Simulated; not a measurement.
**Carriers in ZrO2 (Cubic zirconia)**

How do electrons and holes move in ZrO2 (Cubic zirconia)? Find the band edges, their curvature and the transport coefficients against doping.

Method: DFT PBEsol, scalar-relativistic, plane waves, PAW; PAW set soft_1.

This is a report of a sequence of runs, with most program output left out.

The database entry behind the starting cell differs from later determinations by our own check (about 0.5 % short), so it need not match the best structure at ambient conditions.

### Step 1. The starting structure

Symmetry: Fm-3m, No. 225, cubic system. Conventional cell: a = 5.070 Å, b = 5.070 Å, c = 5.070 Å, α = 90.00°, β = 90.00°, γ = 90.00°. Zr has 8 O at 2.20 Å nearest. Nearest to O lie 4 Zr at 2.20 Å. Farther neighbours and most contacts between anions are not listed.

Coordinates:

```cif
data_structure
_symmetry_space_group_name_H-M 'P 1'
_symmetry_Int_Tables_number 1
_cell_length_a 3.5850
_cell_length_b 3.5850
_cell_length_c 3.5850
_cell_angle_alpha 60.000
_cell_angle_beta 60.000
_cell_angle_gamma 60.000
_cell_volume 32.58
loop_
_atom_site_label
_atom_site_type_symbol
_atom_site_fract_x
_atom_site_fract_y
_atom_site_fract_z
_atom_site_occupancy
Zr1 Zr 0.00000 0.00000 0.00000 1
O2 O 0.25000 0.25000 0.25000 1
O3 O 0.75000 0.75000 0.75000 1
```

### Step 2. A first look on a coarse mesh

A cheap first run: it tells metal from semiconductor and sets the mesh and the occupations of what follows.

File input.yaml:

```yaml
crystal:
  lattice:
    - [0.0, 2.535, 2.535]
    - [2.535, 0.0, 2.535]
    - [2.535, 2.535, 0.0]
  atoms:
    - { symbol: Zr, position: [0.0, 0.0, 0.0] }
    - { symbol: O, position: [0.25, 0.25, 0.25] }
    - { symbol: O, position: [0.75, 0.75, 0.75] }
kpoints:
  mp_grid: { grid: [6, 6, 6] }
hamiltonian:
  xc: pbesol
  pseudopotentials: { kind: paw, paw: { folder: soft_1 }, xc_functional: pbe }
scf:
  occupations: { method: gaussian, width: 0.1 }
output:
  forces: true
  stress: true
  eigenvalues: true
basis:
  ecutwfc: 600.0
```

Run with:

```bash
$ dft run input.yaml --threads 8 --pin off --max-ram 16384MiB --backend cpu --events-out ev --progress --plain --runs-dir out
```

It took 0.9 s on 8 threads of Arm Neoverse V1, shared host; peak memory 0.32 GiB; 1.9 s of CPU time.

A gap read on the k-mesh alone can miss the band edges.

Numbers from this step:

| Property | Result |
| --- | --- |
| free energy | -5255.6669 eV |
| pressure | -0.8677 GPa |
| energy per atom | -1751.8890 eV |
| volume per atom | 10.86 Å³/atom |
| VBM k | 0, -0.5, -0.5 |
| CBM k | 0, 0, 0 |
| gap on the ground-state mesh | 3.322 eV |
| direct gap on the ground-state mesh | 3.751 eV |

The cell starts near rest (-0.9 GPa), and the mesh shows a gap of 3.32 eV.

### Step 3. Relaxing the structure

Band edges move by tens of meV for each per cent of volume, so cell and ions are relaxed before anything is read from the bands.

input.yaml, the sections that differ from step 2:

```yaml
scf:
  occupations: { method: gaussian, width: 0.02 }
output:
  forces: true
  stress: true
  eigenvalues: true
  write_density: true
  write_potential: true
  elf: true
  volumetric_format: npy
relax:
  adjacent_minimum: "off"
  f_tol: 0.005
  max_steps: 80
  cell: { stress_tol: 0.05 }
# crystal, kpoints, hamiltonian, basis: as in step 2
```

Run time: 1.1 s. Hardware: 8 threads; peak memory 0.35 GiB.

Relaxation path:

```csv
step,energy less that of the first step (eV),largest force component (eV/Å),pressure (GPa),volume (Å³)
1,0.0000,0.0000,-0.87,32.58
2,-0.0003,0.0000,0.13,32.45
3,-0.0003,0.0000,0.00,32.47
4*,-0.0003,0.0000,0.00,32.47
```

Relaxation steps marked * repeat the geometry before them on a plane-wave basis chosen anew for their cell, so energy and pressure can jump there.

The run keeps the 48 symmetry operations that it works with, so distortions that break them were not tested.

```csv
"conventional cell, symmetrised",before,after,change
a (Å),5.070,5.064,-0.1 %
b (Å),5.070,5.064,-0.1 %
c (Å),5.070,5.064,-0.1 %
volume (Å³/atom),10.86,10.82,-0.3 %
```

Final coordinates:

```cif
data_structure
_symmetry_space_group_name_H-M 'P 1'
_symmetry_Int_Tables_number 1
_cell_length_a 3.5809
_cell_length_b 3.5809
_cell_length_c 3.5809
_cell_angle_alpha 60.000
_cell_angle_beta 60.000
_cell_angle_gamma 60.000
_cell_volume 32.47
loop_
_atom_site_label
_atom_site_type_symbol
_atom_site_fract_x
_atom_site_fract_y
_atom_site_fract_z
_atom_site_occupancy
Zr1 Zr 0.00000 0.00000 0.00000 1
O2 O 0.25000 0.25000 0.25000 1
O3 O 0.75000 0.75000 0.75000 1
```

This step gave:

```
free energy                         : -5255.6672 eV
pressure                            : -6.43e-4 GPa
energy per atom                     : -1751.8891 eV
volume per atom                     : 10.82 Å³/atom
gap on the ground-state mesh        : 3.331 eV
direct gap on the ground-state mesh : 3.763 eV
```

Valence density in the ac plane of a cell with a along [110], b along [-110] and c along [001] of the cube at fractional y = 0.000, with atoms of Zr and O within 0.2 Å of it. It is the smooth field of the valence electrons, not physical close to the nuclei.

Ten even steps from '_' (0.0 e/Å³) to '@' (7.4 e/Å³), each cell a mean:
```
++==..__________--++++==..__________--++
--::____..::..__..----::____..::..__..--
______::**##--..__________::**##--..____
______::##@@==..__________::##@@==..____
______..--==::____________..--==::______
__________..__________________..________
________________________________________
________________________________________
________..::..______________..::..______
______..**##--____________..**##--______
______::##@@==..__________::##@@==..____
....__..--==::____......__..--==::____..
==--..____..____::====--..____..____::==
++==..__________--++++==..__________--++
```
Columns run along a (7.2 Å), rows up along c (5.1 Å), edges of the conventional cell, whose origin can differ from the input's. Atoms in or near the plane, at fractional coordinates: Zr at (0.00, 0.00), Zr at (0.50, 0.00), O at (0.25, 0.25), O at (0.75, 0.25), O at (0.25, 0.75), O at (0.75, 0.75).

Electrostatic potential energy in the ac plane of a cell with a along [110], b along [-110] and c along [001] of the cube at fractional y = 0.000, with atoms of Zr and O within 0.2 Å of it. With pseudopotentials it is smooth inside the atoms' cores, unlike the true potential.

Ten even steps from '0' (-48 eV) to '9' (17 eV), each cell a mean:
```
01589996200158999620
23787688522378768852
67873358876787335887
99963248999996324899
99985469999998546999
99999899999999989999
99999999999999999999
99999999999999999999
99997689999999768999
99973359999997335999
88963248988896324898
46885468744688546874
02689897310268989731
00489996200048999620
```
Columns run along a (7.2 Å; values clipped at the 3rd and 97th percentile), rows up along c (5.1 Å), edges of the conventional cell, whose origin can differ from the input's. Atoms in or near the plane, at fractional coordinates: Zr at (0.00, 0.00), Zr at (0.50, 0.00), O at (0.25, 0.25), O at (0.75, 0.25), O at (0.25, 0.75), O at (0.75, 0.75).

ELF in the ac plane of a cell with a along [110], b along [-110] and c along [001] of the cube at fractional y = 0.000, with atoms of Zr and O within 0.2 Å of it. It is the smooth field of the valence electrons, not physical close to the nuclei.

Values, 8 rows by 16 columns, each cell a mean:
```
0.64 0.64 0.30 0.48 0.53 0.35 0.50 0.67 0.64 0.64 0.30 0.48 0.53 0.35 0.50 0.67
0.29 0.23 0.63 0.71 0.62 0.73 0.34 0.26 0.29 0.23 0.63 0.71 0.62 0.73 0.34 0.26
0.03 0.22 0.65 0.73 0.70 0.73 0.38 0.06 0.03 0.22 0.65 0.73 0.70 0.73 0.38 0.06
0.02 0.07 0.22 0.34 0.35 0.26 0.11 0.03 0.02 0.07 0.22 0.34 0.35 0.26 0.11 0.03
0.02 0.10 0.34 0.51 0.53 0.43 0.19 0.04 0.02 0.10 0.34 0.51 0.53 0.43 0.19 0.04
0.04 0.23 0.69 0.70 0.61 0.75 0.41 0.06 0.04 0.23 0.69 0.70 0.61 0.75 0.41 0.06
0.47 0.33 0.55 0.72 0.70 0.68 0.32 0.42 0.47 0.33 0.55 0.72 0.70 0.68 0.32 0.42
0.49 0.68 0.30 0.31 0.34 0.22 0.57 0.63 0.49 0.68 0.30 0.31 0.34 0.22 0.57 0.63
```
Columns run along a (7.2 Å), rows up along c (5.1 Å), edges of the conventional cell, whose origin can differ from the input's. Atoms in or near the plane, at fractional coordinates: Zr at (0.00, 0.00), Zr at (0.50, 0.00), O at (0.25, 0.25), O at (0.75, 0.25), O at (0.25, 0.75), O at (0.75, 0.75).

### Step 4. Tight relaxation

The runs that follow take small differences, which need a base closer to rest than an ordinary relaxation gives.

input.yaml, the sections that differ from step 3:

```yaml
crystal:
  lattice:
    - [0.0, 2.5320992537, 2.5320992537]
    - [2.5320992537, 0.0, 2.5320992537]
    - [2.5320992537, 2.5320992537, 0.0]
  atoms:
    - { symbol: Zr, position: [0.0, 0.0, 0.0] }
    - { symbol: O, position: [0.25, 0.25, 0.25] }
    - { symbol: O, position: [0.75, 0.75, 0.75] }
scf:
  occupations: { method: fixed }
relax:
  adjacent_minimum: "off"
  f_tol: 0.001
  max_steps: 60
  cell: { stress_tol: 0.01 }
# kpoints, hamiltonian, output, basis: as in step 3
```

It took 0.71 s on 8 threads; peak memory 0.34 GiB.

Little changed from the start: no atom moved by 0.005 Å and no cell edge by 0.1 %.

Numbers from this step:

```
pressure : -6.42e-4 GPa
```

Valence density in the ac plane of a cell with a along [110], b along [-110] and c along [001] of the cube at fractional y = 0.000, with atoms of Zr and O within 0.2 Å of it. It is the smooth field of the valence electrons, not physical close to the nuclei.

Values in e/Å³, 8 rows by 16 columns, each cell a mean:
```
3.5 2.0 0.6 0.7 0.8 0.5 1.3 3.2 3.5 2.0 0.6 0.7 0.8 0.5 1.3 3.2
0.6 0.4 1.0 4.2 5.5 1.8 0.5 0.5 0.6 0.4 1.0 4.2 5.5 1.8 0.5 0.5
0.1 0.1 0.7 3.0 4.0 1.3 0.2 0.1 0.1 0.1 0.7 3.0 4.0 1.3 0.2 0.1
0.0 0.1 0.2 0.3 0.4 0.2 0.1 0.0 0.0 0.1 0.2 0.3 0.4 0.2 0.1 0.0
0.0 0.1 0.2 0.6 0.8 0.3 0.1 0.0 0.0 0.1 0.2 0.6 0.8 0.3 0.1 0.0
0.1 0.2 0.9 4.2 5.5 1.7 0.3 0.1 0.1 0.2 0.9 4.2 5.5 1.7 0.3 0.1
1.2 0.7 0.9 3.1 4.0 1.4 0.6 1.0 1.2 0.7 0.9 3.1 4.0 1.4 0.6 1.0
3.9 2.5 0.6 0.4 0.4 0.4 1.6 3.8 3.9 2.5 0.6 0.4 0.4 0.4 1.6 3.8
```
Columns run along a (7.2 Å), rows up along c (5.1 Å), edges of the conventional cell, whose origin can differ from the input's. Atoms in or near the plane, at fractional coordinates: Zr at (0.00, 0.00), Zr at (0.50, 0.00), O at (0.25, 0.25), O at (0.75, 0.25), O at (0.25, 0.75), O at (0.75, 0.75).

Electrostatic potential energy in the ac plane of a cell with a along [110], b along [-110] and c along [001] of the cube at fractional y = 0.000, with atoms of Zr and O within 0.2 Å of it. With pseudopotentials it is smooth inside the atoms' cores, unlike the true potential.

Ten even steps from '_' (-48 eV) to '@' (17 eV), each cell a mean:
```
__..++%%@@@@@@**::____..++%%@@@@@@**::__
::--##%%##**%%%%++::::--##%%##**%%%%++::
**##%%##----++%%%%##**##%%##----++%%%%##
@@@@@@**--::==%%@@@@@@@@@@**--::==%%@@@@
@@@@@@%%++==**@@@@@@@@@@@@%%++==**@@@@@@
@@@@@@@@@@%%@@@@@@@@@@@@@@@@@@%%@@@@@@@@
@@@@@@@@@@@@@@@@@@@@@@@@@@@@@@@@@@@@@@@@
@@@@@@@@@@@@@@@@@@@@@@@@@@@@@@@@@@@@@@@@
@@@@@@@@##**%%@@@@@@@@@@@@@@##**%%@@@@@@
@@@@@@##----++@@@@@@@@@@@@##----++@@@@@@
%%%%@@**--::==%%@@%%%%%%@@**--::==%%@@%%
==**%%%%++==**%%##====**%%%%++==**%%##==
__::**%%@@%%@@##--..__::**%%@@%%@@##--..
____==%%@@@@@@**::______==%%@@@@@@**::__
```
Columns run along a (7.2 Å; values clipped at the 3rd and 97th percentile), rows up along c (5.1 Å), edges of the conventional cell, whose origin can differ from the input's. Atoms in or near the plane, at fractional coordinates: Zr at (0.00, 0.00), Zr at (0.50, 0.00), O at (0.25, 0.25), O at (0.75, 0.25), O at (0.25, 0.75), O at (0.75, 0.75).

ELF in the ac plane of a cell with a along [110], b along [-110] and c along [001] of the cube at fractional y = 0.000, with atoms of Zr and O within 0.2 Å of it. It is the smooth field of the valence electrons, not physical close to the nuclei.

Ten even steps from '_' (0.01) to '@' (0.78), each cell a mean:
```
**@@**::====--==%%##**@@**::====--==%%##
@@##--**@@@@%%==**%%@@##--**@@@@%%==**%%
==::==@@@@##@@##::--==::==@@@@##@@##::--
__..**@@##**@@%%--____..**@@##**@@%%--__
__..++@@@@@@@@##::____..++@@@@@@@@##::__
____--**##%%##==..______--**##%%##==..__
______..::::....__________..::::....____
____..--====--::________..--====--::____
____==%%@@@@@@**::______==%%@@@@@@**::__
__..**@@@@##@@%%--____..**@@@@##@@%%--__
....++@@##**@@%%::......++@@##**@@%%::..
##====%%@@@@@@++--**##====%%@@@@@@++--**
%%%%++==##%%++--##@@%%%%++==##%%++--##@@
--%%##::..::..==@@**--%%##::..::..==@@**
```
Columns run along a (7.2 Å), rows up along c (5.1 Å), edges of the conventional cell, whose origin can differ from the input's. Atoms in or near the plane, at fractional coordinates: Zr at (0.00, 0.00), Zr at (0.50, 0.00), O at (0.25, 0.25), O at (0.75, 0.25), O at (0.25, 0.75), O at (0.75, 0.75).

### Step 5. Band mesh and path

Transport needs the bands over the whole zone. They are solved at fixed density on 18×18×18 points, with empty bands.

input.yaml, the sections that differ from step 4:

```yaml
kpoints:
  mp_grid: { grid: [6, 6, 6] }
  band_path:
    path:
      - [[0.0, 0.0, 0.0], [0.5, 0.0, 0.5], [0.625, 0.25, 0.625]]
      - [[0.375, 0.375, 0.75], [0.0, 0.0, 0.0], [0.5, 0.5, 0.5], [0.5, 0.25, 0.75], [0.5, 0.0, 0.5]]
    npoints: 8
scf:
  occupations: { method: gaussian, width: 0.01 }
  n_extra_bands: 9
output:
  eigenvalues: true
  boltztrap: { nscf_kmesh: [18, 18, 18] }
checkpoint:
  read: start.run
  write: ck
  compress: false
  write_wavefunctions: false
  write_every: 100000
# crystal, hamiltonian, basis: as in step 4
# relax: removed
```

It took 1.4 s on 8 threads; peak memory 0.37 GiB; 8.4 s of CPU time.

Electronic bands along the path, in eV, zero at the Fermi level of the run; v1 is the highest filled band, c1 the lowest empty one:

```csv
point,v4,v3,v2,v1,c1,c2,c3,c4
Γ,-7.04,-2.21,-2.21,-2.21,1.67,1.67,4.81,7.92
halfway,-5.52,-4.76,-2.25,-2.25,2.31,2.54,6.39,6.39
X,-4.87,-3.21,-3.21,-1.67,2.10,3.11,4.30,5.75
halfway,-4.86,-3.41,-3.12,-1.73,2.23,3.11,4.36,5.52
U,-4.81,-3.94,-2.90,-2.01,2.35,3.12,4.62,5.17
jump to K,-4.81,-3.94,-2.90,-2.01,2.35,3.12,4.62,5.17
halfway,-4.83,-4.17,-3.85,-2.15,2.16,2.87,5.25,6.04
Γ,-7.04,-2.21,-2.21,-2.21,1.67,1.67,4.81,7.92
halfway,-5.58,-3.34,-3.01,-3.01,2.40,2.40,5.17,7.23
L,-4.26,-4.19,-3.34,-3.34,2.33,2.33,4.56,6.97
halfway,-5.06,-3.74,-3.01,-2.79,2.46,2.75,4.61,5.79
W,-4.10,-4.10,-3.08,-1.87,2.78,2.94,4.75,4.75
halfway,-4.65,-3.48,-3.15,-1.76,2.38,3.09,4.40,5.36
X,-4.87,-3.21,-3.21,-1.67,2.10,3.11,4.30,5.75
```

The path shows an indirect gap of 3.33 eV (valence top at X, conduction bottom at Γ). The least direct gap is 3.76 eV.

### Step 6. Search between mesh points

An extremum need not lie on a mesh point. Small steps around each candidate give slope and curvature, and a Newton step moves towards the true extremum.

input.yaml, the sections that differ from step 5:

```yaml
kpoints:
  mp_grid: { grid: [6, 6, 6] }
output:
  eigenvalues: true
  eigenstates:
    kpoints:
      - [0.0, 0.222222222, -0.277777778]
      - [0.0, 0.246278483, -0.253721517]
      - [0.024056261, 0.222222222, -0.253721517]
      - [0.024056261, 0.246278483, -0.277777778]
      - [0.017010345, 0.239232568, -0.243757087]
      - [-0.017010345, 0.239232568, -0.277777778]
      - [0.017010345, 0.256242913, -0.260767432]
      - [-0.017010345, 0.222222222, -0.260767432]
      [... 30 more points cut here ...]
# crystal, hamiltonian, scf, basis, checkpoint: as in step 5
```

It took 0.58 s on 8 threads; peak memory 0.32 GiB.

### Step 7. Locating the extrema

input.yaml, the sections that differ from step 6:

```yaml
output:
  eigenvalues: true
  eigenstates:
    kpoints:
      - [0.0, 0.248308926, -0.245662069]
      - [0.0, 0.25632768, -0.237643315]
      - [0.008018754, 0.248308926, -0.237643315]
      - [0.008018754, 0.25632768, -0.245662069]
      - [0.005670115, 0.253979041, -0.234321839]
      - [-0.005670115, 0.253979041, -0.245662069]
      - [0.005670115, 0.259649157, -0.239991954]
      - [-0.005670115, 0.248308926, -0.239991954]
      [... 30 more points cut here ...]
# crystal, kpoints, hamiltonian, scf, basis, checkpoint: as in step 6
```

Wall time 0.59 s (8 threads); peak memory 0.32 GiB; 2.6 s of CPU time.

### Step 8. Effective masses

Central differences along 13 directions give the curvature at each extremum. Two step lengths are used, which the caption names.

input.yaml, the sections that differ from step 7:

```yaml
output:
  eigenvalues: true
  eigenstates:
    kpoints:
      - [0.0, 0.0, 0.0]
      - [0.0, 0.003223969, 0.003223969]
      - [0.003223969, 0.0, 0.003223969]
      - [0.003223969, 0.003223969, 0.0]
      - [0.00227969, 0.00227969, 0.004559381]
      - [-0.00227969, 0.00227969, 0.0]
      - [0.00227969, 0.004559381, 0.00227969]
      - [-0.00227969, 0.0, 0.00227969]
      [... 257 more points cut here ...]
# crystal, kpoints, hamiltonian, scf, basis, checkpoint: as in step 7
```

Run time: 1.6 s. Hardware: 8 threads; peak memory 0.41 GiB; 10 s of CPU time.

This step gave:

- gap: 3.331 eV
- least direct gap at the extrema: 3.763 eV

Principal masses from central differences at 0.008 and 0.03 1/Å; none where several bands meet, where no mass tensor could be fitted or where the gap at the point is too small for a parabola. Band extrema:

```csv
band,point,k1,k2,k3,valleys in the zone,degeneracy,E - E_VBM (eV),direct gap there (eV),m1 (m_e),m2 (m_e),m3 (m_e),DOS mass of one valley (m_e),conductivity mass (m_e),non-parabolicity (1/eV)
conduction,Γ,0,0,0,1,2,3.331,3.878,-,-,-,-,-,-
conduction,X,0,-0.5,-0.5,3,1,3.763,3.763,1.08,1.08,1.54,1.22,1.2,-
conduction,Γ-K 0.66,0,0.2471,-0.2471,12,1,3.789,4.386,0.992,2.02,2.22,1.64,1.54,-
valence,X,0,-0.5,-0.5,3,1,0,3.763,0.273,3.09,3.09,1.38,0.696,-
valence,Γ-K 0.41,0,0.153,-0.153,12,1,-0.4665,4.265,0.368,3.96,4.44,1.86,0.938,-
```

Cartesian directions of the cell. Directional masses, by row:

```csv
band,point,branch from the edge,offset from the edge (eV),m along 100 (m_e),m along 010 (m_e),m along 001 (m_e),m along 110 (m_e),m along 101 (m_e),m along 011 (m_e),m along 111 (m_e)
conduction,Γ,1,0,2.01,2.01,2.01,1.1,1.1,1.1,0.754
conduction,Γ,2,0,0.463,0.463,0.463,0.573,0.573,0.573,0.754
conduction,X,1,0,1.54,1.08,1.08,1.27,1.27,1.08,1.2
conduction,Γ-K 0.66,1,0,2.22,1.33,1.33,1.66,1.66,0.992,1.22
valence,X,1,0,0.273,3.09,3.09,0.502,0.502,3.08,0.697
valence,Γ-K 0.41,1,0,0.368,4.18,4.18,0.676,0.676,4.43,0.947
```

The band alignment (eV, zero at the valence-band maximum):

```csv
,energy (eV)
conduction Γ,3.33
conduction Γ,3.33
conduction X,3.76
conduction Γ-K 0.66,3.79
valence X,0.00
valence Γ-K 0.41,-0.47
```

The refined gap is 3.331 eV, within a few meV of the value on the ground-state mesh.

(Continued in part 2 of 2.)

[Launcher and loader lines and one remark on files are left out of these logs.]

[Logs are printed without paths, hosts, clocks, repeated set-up lines and the standing remarks that a program may print on its own settings, such as how far it seeks lower states.]

[Hosts, paths, dates, database ids (printed as entryN), source tags and the programs' standing remarks are cut or masked in the printed files.]
